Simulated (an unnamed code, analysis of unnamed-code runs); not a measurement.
## Al adatom (hollow) on monolayer ZrSe2

Question: how strongly does the Al adatom (hollow) bind to monolayer ZrSe2, in which spin state, and does it put states into the gap? Model: a cell of 27 host atoms with 1 Al put in, with vacuum above and below.

Program: the unnamed code. Level of theory: plane-wave PAW DFT, PBE; supercells relaxed in a periodic cell with vacuum, the primitive cell and the final single points with the Coulomb interaction cut along the normal. Results are calculated unless marked as measured.

The database entry behind the starting cell differs from later determinations by our own check (c about 0.8 % long), so it need not match the best structure at ambient conditions.

**1. Set-up**

The cell holds 28 atoms: 9 Zr, 18 Se and 1 Al. Cell: a = 11.399 Å, b = 11.399 Å, c = 38.000 Å, α = 90.0°, β = 90.0°, γ = 120.0°. It derives from ZrSe2 (ZrSe2 monolayer (from P-3m1)), repeated 3×3×1. Vacuum lies along c. Nearest the centre at fractional (0.556, 0.778, 0.582): Al28 at 0.00 Å, Se17 at 2.67 Å, Se11 at 2.67 Å, Se8 at 2.67 Å, Zr25 at 3.80 Å, Zr13 at 3.80 Å, Zr16 at 3.80 Å, Se20 at 4.65 Å.

As a file:

```xyz
28
Lattice="11.3986 0.0000 0.0000 -5.6993 9.8715 0.0000 0.0000 0.0000 38.0000" Properties=species:S:1:pos:R:3
Zr    0.0000    2.1937   19.0000
Se    3.7995    0.0000   20.5819
Se    1.8998    1.0968   17.4181
Zr   -1.8998    5.4842   19.0000
Se    1.8998    3.2905   20.5819
Se    0.0000    4.3873   17.4181
Zr   -3.7995    8.7747   19.0000
Se    0.0000    6.5810   20.5819
Se   -1.8998    7.6778   17.4181
Zr    3.7995    2.1937   19.0000
Se    7.5991    0.0000   20.5819
Se    5.6993    1.0968   17.4181
Zr    1.8998    5.4842   19.0000
Se    5.6993    3.2905   20.5819
Se    3.7995    4.3873   17.4181
Zr    0.0000    8.7747   19.0000
Se    3.7995    6.5810   20.5819
Se    1.8998    7.6778   17.4181
Zr    7.5991    2.1937   19.0000
Se   11.3986    0.0000   20.5819
Se    9.4988    1.0968   17.4181
Zr    5.6993    5.4842   19.0000
Se    9.4988    3.2905   20.5819
Se    7.5991    4.3873   17.4181
Zr    3.7995    8.7747   19.0000
Se    7.5991    6.5810   20.5819
Se    5.6993    7.6778   17.4181
Al    1.8998    7.6778   22.1080
```

The cell's shortest repeat is 11.4 Å.

**2. The perfect sheet**

One layer is cut from the bulk crystal and relaxed, atoms and in-plane cell, with the Coulomb interaction cut along the normal so that the layer doesn't feel its images.

Input file cell/input.yaml:

```yaml
crystal:
  lattice:
    - [3.798, 0.0, 0.0]
    - [-1.899, 3.289164, 0.0]
    - [0.0, 0.0, 27.096]
  atoms:
    - { symbol: Zr, position: [0.3333333, 0.6666667, 0.5] }
    - { symbol: Se, position: [1.0, 0.0, 0.5571302] }
    - { symbol: Se, position: [0.6666667, 0.3333333, 0.4428698] }
  periodic: [true, true, false]
basis:
  ecutwfc: 420
  xc_grid: 2
hamiltonian:
  xc: pbe
kpoints:
  mp_grid: { grid: [10, 10, 1] }
scf:
  occupations: { method: fermi_dirac, width: 0.02 }
  max_iter: 80
relax:
  f_tol: 0.005
  max_steps: 60
  cell: {}
output:
  forces: true
checkpoint:
  write: "../cell.run"
  compress: false
  write_wavefunctions: false
  write_every: 100000
```

The run is started by

```sh
dft run input.yaml --threads 4 --pin off --max-ram 10362MiB --backend cpu --events-out ev --progress --plain --runs-dir out
```

Numbers of over 12 decimals in the logs are rounded to 6 here.

The program printed:

```text
[... repeated set-up lines and file paths are left out, and long positions are rounded to six places ...]
Warning: crystal.periodic: the lattice vector that does not repeat stood 0.000° off the slab's normal, 27.096 Å along it as the deck builds it. [...]
crystal.periodic: the lattice vector that does not repeat stood 0.000° off the slab's normal, 27.096 Å along it as the deck builds it. [...]
Engine: dft, aarch64-unknown-linux-gnu
Pseudopotentials: kind: paw
Pseudopotential: Zr, paw, valence charge 12, recommended cutoff 420 eV (normal), Zr.paw
Pseudopotential: Se, paw, valence charge 16, recommended cutoff 420 eV (normal), Se.paw
Functional definition: PBE
  parameter kappa = 0.804
  parameter beta = 0.066725
  exchange = pbe_x(kappa = kappa, mu = beta*pi^2/3)
  correlation = pbe_c(beta = beta)
Crystal: 3 atoms, lattice volume = 374.667 Å³
Basis set: ecut = 420 eV, 7301 PW (Γ), exchange–correlation on 54×54×432 points (8 copies of the dense FFT grid, shifted against one another)
Bands: 27, of which v1, the nominal top of the filled ones, is band 22 counted from 1 (21 counted from 0)
Symmetry: 12 space group operations
Space group: P-3m1 (ITA 164), of the structure as read, at distance tolerance 7.2e-5 Å
k-points: 14 of 100
Non-local potential: Zr, projectors of the file, l = 0: 3, l = 1: 2, l = 2: 2, l = 3: 2
Non-local potential: Se, projectors of the file, l = 0: 2, l = 1: 2, l = 2: 3, l = 3: 1
PAW form: soft (Blöchl's): semilocal exchange-correlation on the pseudo side does not see the compensation charge
PAW one-centre angular grid: Zr, 590 points (default); XC on 64 Gauss nodes
PAW one-centre angular grid: Se, 590 points (default); XC on 64 Gauss nodes
Initial density: superposition of atomic densities (neutral atoms: chi_scale 0, normalization atom), corrected by the library's trained network
Initial wavefunctions: pseudopotential atomic-orbital guess
Functional: x = pbe(κ = 0.804, μ = 0.219515), c = pbe(β = 0.066725)
SCF iter   1: F=—  HF=-15126.052754 eV  |F-HF|=—  |Δ(HF+E_count)|=         —  Δρ=6.72e-4  dr2=1.46e-3  ethr=1.77e-3  ⟨swp⟩=12.0  Hψ=2217  notcnv=0
preconditioner: auto → Resta (q_TF=auto, 1.909 Å⁻¹)  ε∞=2.0  [insulator: Δε(μ)=0.583 eV  Ē_g=7.826 eV  σ=0.020 eV  W_gap=1.00  n_scr=18 (ndim 8)  ℏωp=7.7 eV  f_vac=0.775  D(μ)=0.00/eV (n_scr^D=0)  ε∞_Penn≈2.0  vacuum switching on, ρ_ref=4.4e-3 e/Å³]
SCF iter   2: F=—  HF=-15126.049094 eV  |F-HF|=—  |Δ(HF+E_count)|=   3.66e-3  Δρ=3.01e-4  dr2=2.94e-4  ethr=3.33e-6  ⟨swp⟩=3.9  Hψ=1097  notcnv=0  defer=11
SCF iter   3: F=—  HF=-15126.049719 eV  |F-HF|=—  |Δ(HF+E_count)|=   6.25e-4  Δρ=1.74e-4  dr2=2.98e-4  ethr=6.69e-7  ⟨swp⟩=3.1  Hψ=611  notcnv=0  defer=11
[...]
relax step   1: F+E_penalty+E_count = -15126.04986394 eV  Δ(F+E_penalty+E_count) = +0.000e0 eV  max|allowed force component| = 3.433e-1 eV/Å  Δτ_max = 0.0000 Å  P = +0.807 N/m  Ω = 374.667 Å³  fix = [c, alpha, beta]  reactions: c +0.000 N/m  (6 SCF iters, dr2 threshold 1.00e-7 eV, accepted)
[...]
relax step   2: F+E_penalty+E_count = -15125.99759838 eV  Δ(F+E_penalty+E_count) = +5.227e-2 eV  max|allowed force component| = 7.684e-1 eV/Å  Δτ_max = 0.1202 Å  P = -1.341 N/m  Ω = 372.860 Å³  energy of the carried Pulay correction = +3.805e-5 eV  fix = [c, alpha, beta]  (8 SCF iters, dr2 threshold 3.00e-7 eV, rejected (line search))
[...]
relax step   5: F+E_penalty+E_count = -15126.06166378 eV  Δ(F+E_penalty+E_count) = -4.384e-6 eV  max|allowed force component| = 2.488e-4 eV/Å  Δτ_max = 0.0000 Å  P = -0.004 N/m  Ω = 374.971 Å³  fix = [c, alpha, beta]  reactions: c -0.000 N/m  stress off target by 3.97e-3 N/m on what of the cell is left free  SCF on the basis re-selected at this cell (its energy is not comparable with the rows above)  (8 SCF iters)
basis re-selected at this cell: Δ(F+E_penalty+E_count) = -4.384e-6 eV, ΔP = -0.000 N/m vs the last step (what re-selecting the basis moved, of the pressure what is left beyond the Pulay correction that the steps carried, after the strain that the cell walked [...]
SCF converged after 8 iterations
Free energy (F): -15126.061664 eV
Harris-Foulkes:  -15126.061664 eV  (|F-HF|=3.46e-10)
Internal energy: -15126.061664 eV  (E = F + TS)
E sigma→0 (E₀):  -15126.061664 eV
Entropy (-TS):   -0.000000 eV (-0.000 meV/atom)
Fermi energy:    -5.377156 eV
--- Per-component energies (eV) ---
  E_band       = -1523.569734
  E_kinetic    = 569.050454
  E_local      = -87581.687642  (includes V_loc(G=0)·N_el)
  E_nonlocal   = -1114.121132
  E_hartree    = 43315.718061
  E_xc         = -370.644713
  E_vxc        = -387.876541  (∫ρ·V_xc dr)
  E_paw        = -6775.278707  (= ΣΔE_a)
  E_vpaw       = 359.630597  (= ΣTr[D̂ρ^β])
  E_aug_tail   = -0.001171  (compensation charges beyond the density's cutoff)
  E_ewald      = 36830.903187
  E_smearing   = -0.000000  (= −TS)
  E_closure    = 0.000000  (closes the sum)
  Σ components = -15126.061664   (vs F -15126.061664, Δ=0.00e0)
--- Forces (eV/Å), atoms counted from 1 ---
  atom   1  Zr    -0.00000000     0.00000000     0.00000000
  atom   2  Se    -0.00000000     0.00000000    -0.00024881
  atom   3  Se     0.00000000    -0.00000000     0.00024881
  max |Σ_I F_I| component: 8.41e-30 eV/Å
--- 2D stress c σ (N/m, compression-positive) ---
       -0.003970      -0.000000       0.000000
       -0.000000      -0.003970       0.000000
        0.000000       0.000000      -0.000000
  P = ½ c Tr σ = -0.0040 N/m
--- Relaxed structure (4 steps of the walk, 3 accepted, 1 SCFs on fresh bases) ---
  F+E_penalty+E_count = -15126.06166378 eV   max|allowed force component| = 2.488e-4 eV/Å   (the final SCF, on the basis selected at the relaxed cell)
  cell:  # Å, volume = 374.9709 Å³
    - [3.799538, 0.0, 0]
    - [-1.899769, 3.290496, 0]
    - [0, 0, 29.992000]
  atoms:
    - { symbol: Zr, position: [0.333333, 0.666667, 0.451720] }
    - { symbol: Se, position: [1.0, 0, 0.504464] }
    - { symbol: Se, position: [0.666667, 0.333333, 0.398977] }
```

The job ended after 16 s (4 threads of Arm Neoverse V1, shared host; peak memory 0.73 GiB).

The in-plane vectors went from 3.798 and 3.798 Å, as in the bulk, to 3.800 and 3.800 Å; the layer is 3.16 Å thick between its outer atoms.

**3. Does the sheet stay flat and symmetric?**

The defect-free supercell is relaxed from atoms displaced by 0.08 Å at random. A buckling or a charge-density wave of the sheet itself would otherwise be counted to the defect.

Input file pristine.relax/input.yaml:

```yaml
crystal:
  lattice:
    - [11.3986133041, 0.0, 0.0]
    - [-5.6993066521, 9.8714886893, 0.0]
    - [0.0, 0.0, 15.0]
  atoms:
    - { symbol: Zr, position: [0.1111111111, 0.2222222222, 0.5] }
    - { symbol: Se, position: [0.3333333333, 0.0, 0.6054589892] }
    - { symbol: Se, position: [0.2222222222, 0.1111111111, 0.3945410108] }
    - { symbol: Zr, position: [0.1111111111, 0.5555555556, 0.5] }
[... 17 atom lines left out ...]
    - { symbol: Zr, position: [0.7777777778, 0.5555555556, 0.5] }
    - { symbol: Se, position: [1.0, 0.3333333333, 0.6054589892] }
    - { symbol: Se, position: [0.8888888889, 0.4444444444, 0.3945410108] }
    - { symbol: Zr, position: [0.7777777778, 0.8888888889, 0.5] }
    - { symbol: Se, position: [1.0, 0.6666666667, 0.6054589892] }
    - { symbol: Se, position: [0.8888888889, 0.7777777778, 0.3945410108] }
basis:
  ecutwfc: 420
  xc_grid: 2
hamiltonian:
  xc: pbe
kpoints:
  mp_grid: { grid: [2, 2, 1] }
scf:
  occupations: { method: fermi_dirac, width: 0.01 }
  max_iter: 80
output:
  forces: true
relax:
  f_tol: 0.015
  max_steps: 100
  random_displacement: { amplitude: 0.08, seed: 6928 }
```

The program printed:

```text
[...]
Crystal: 27 atoms, lattice volume = 1687.819 Å³
Basis set: ecut = 420 eV, 32913 PW (Γ), exchange–correlation on 160×160×216 points (8 copies of the dense FFT grid, shifted against one another)
Bands: 238, of which v1, the nominal top of the filled ones, is band 198 counted from 1 (197 counted from 0)
Symmetry: 1 space group operations
k-points: 4
[...]
SCF iter   1: F=—  HF=-136133.854554 eV  |F-HF|=—  |Δ(HF+E_count)|=         —  Δρ=8.75e-4  dr2=2.82e-2  ethr=1.77e-3  ⟨swp⟩=6.0  Hψ=3083  notcnv=0  defer=101
[...]
SCF iter   7: F=-136133.857870 eV  HF=-136133.857871 eV  |F-HF|=2.72e-7  |Δ(HF+E_count)|=   1.66e-6  Δρ=6.54e-6  dr2=2.04e-6  ethr=1.42e-9  ⟨swp⟩=4.0  Hψ=2823  notcnv=0
SCF 1 converged in 7 iterations: F = -136133.857870 eV  dr2 = 2.04e-6
[...]
- { symbol: Zr, position: [0.110839, 0.556190, 0.499262] }
    - { symbol: Se, position: [0.333049, 0.333963, 0.604644] }
    - { symbol: Se, position: [0.221916, 0.444977, 0.393912] }
    - { symbol: Zr, position: [0.110802, 0.889465, 0.499216] }
    - { symbol: Se, position: [0.333038, 0.667245, 0.604640] }
    - { symbol: Se, position: [0.221952, 0.778345, 0.393894] }
    - { symbol: Zr, position: [0.444117, 0.222753, 0.499307] }
    - { symbol: Se, position: [0.666403, 0.000612, 0.604603] }
    - { symbol: Se, position: [0.555211, 0.111691, 0.393913] }
    - { symbol: Zr, position: [0.444168, 0.556143, 0.499247] }
[...]
- { symbol: Zr, position: [0.444189, 0.889475, 0.499302] }
[...]
- { symbol: Zr, position: [0.777494, 0.222874, 0.499209] }
[...]
- { symbol: Zr, position: [0.777443, 0.556152, 0.499185] }
    - { symbol: Se, position: [0.999655, 0.333902, 0.604622] }
    - { symbol: Se, position: [0.888617, 0.445035, 0.393857] }
    - { symbol: Zr, position: [0.777513, 0.889540, 0.499217] }
    - { symbol: Se, position: [0.999698, 0.667248, 0.604581] }
    - { symbol: Se, position: [0.888611, 0.778407, 0.393845] }
[key lines of the parts left out:]
SCF converged after 7 iterations
Free energy (F): -136134.391802 eV
Fermi energy:    0.508807 eV
```

The job ended after 2.1 min (4 threads; peak memory 6.6 GiB).

A first try of the k-points missed the dense mesh's energy by 85 meV an atom, so the mesh was refined. At a 2×2×1 Γ-centred mesh the symmetric supercell lies within 7 meV an atom of the primitive cell's dense mesh.

It returns to the energy of the symmetric cell, so the symmetric sheet is kept as the host.

**4. Band edges against the vacuum level**

With the interaction cut along the normal, the potential far from the sheet is the zero of energy, so band edges and defect states of different cells share one scale, as long as a cell has no dipole along the normal.

Input file host/input.yaml:

```yaml
crystal:
  lattice:
    - [3.799537768, 0.0, 0.0]
    - [-1.899768884, 3.2904962298, 0.0]
    - [0.0, 0.0, 38.0]
  atoms:
    - { symbol: Zr, position: [0.3333333333, 0.6666666667, 0.5] }
    - { symbol: Se, position: [1.0, 0.0, 0.5416285484] }
    - { symbol: Se, position: [0.6666666667, 0.3333333333, 0.4583714516] }
  periodic: [true, true, false]
basis:
  ecutwfc: 420
  xc_grid: 2
hamiltonian:
  xc: pbe
kpoints:
  mp_grid: { grid: [6, 6, 1] }
  band_path: { path: [VBM, CBM], npoints: 1 }
scf:
  occupations: { method: fixed }
  max_iter: 80
output:
  forces: true
  eigenvalues: true
  write_potential: true
  volumetric_format: npy
```

The program printed:

```text
[...]
Crystal: 3 atoms, lattice volume = 475.090 Å³
Basis set: ecut = 420 eV, 9307 PW (Γ), exchange–correlation on 54×54×512 points (8 copies of the dense FFT grid, shifted against one another)
Bands: 27, of which v1, the nominal top of the filled ones, is band 22 counted from 1 (21 counted from 0)
Symmetry: 12 space group operations
[...]
k-points: 7 of 36
[...]
SCF iter   1: F=—  HF=-15126.044473 eV  |F-HF|=—  |Δ(HF+E_count)|=         —  Δρ=4.84e-4  dr2=2.02e-3  ethr=1.77e-3  ⟨swp⟩=6.1  Hψ=816  notcnv=0  defer=20
[...]
SCF iter   7: F=-15126.043525 eV  HF=-15126.043525 eV  |F-HF|=2.84e-8  |Δ(HF+E_count)|=   9.17e-8  Δρ=2.53e-6  dr2=2.26e-8  ethr=2.27e-10  ⟨swp⟩=26.3  Hψ=1924  notcnv=0
SCF 1 converged in 7 iterations: F = -15126.043525 eV  dr2 = 2.26e-8
[...]
NSCF: frozen V_eff on 7 k-points
[...]
WARN: The input density's exchange-correlation potential varies sharply where the density is thin. Do not read a vacuum level from v_tot or v_xc, or from such a field of the output density. [...]
SCF converged after 7 iterations
Free energy (F): -15126.043525 eV
[...]
Internal energy: -15126.043525 eV  (E = F + TS)
E sigma→0 (E₀):  -15126.043525 eV
Fermi energy:    -5.619219 eV
[...]
--- Forces (eV/Å), atoms counted from 1 ---
  atom   1  Zr    -0.00000000     0.00000000     0.00000000
  atom   2  Se     0.00000000     0.00000000    -0.01443051
  atom   3  Se     0.00000000    -0.00000000     0.01443051
  max |Σ_I F_I| component: 4.63e-18 eV/Å
--- Band table (eV; the first three rows and the last of 7) ---
[...]
[... further k-points left out ...]
```

It took 4.1 s on 4 threads; peak memory 0.79 GiB.

The band edges were searched for over the zone, on the density of this mesh. The valence top lies 5.62 eV and the conduction bottom 5.13 eV below the vacuum level: a gap of 0.49 eV.

(Continued in part 2 of 3.)

[Logs are printed without paths, hosts, clocks, repeated set-up lines and the standing remarks that a program may print on its own settings, such as how far it seeks lower states.]

[Hosts, paths, dates, database ids (printed as entryN), source tags and the programs' standing remarks are cut or masked in the printed files.]

[Maps of the electrostatic potential energy from the unnamed code leave out the sawtooth potential of an applied field or a dipole correction, so their vacuum need not be flat.]
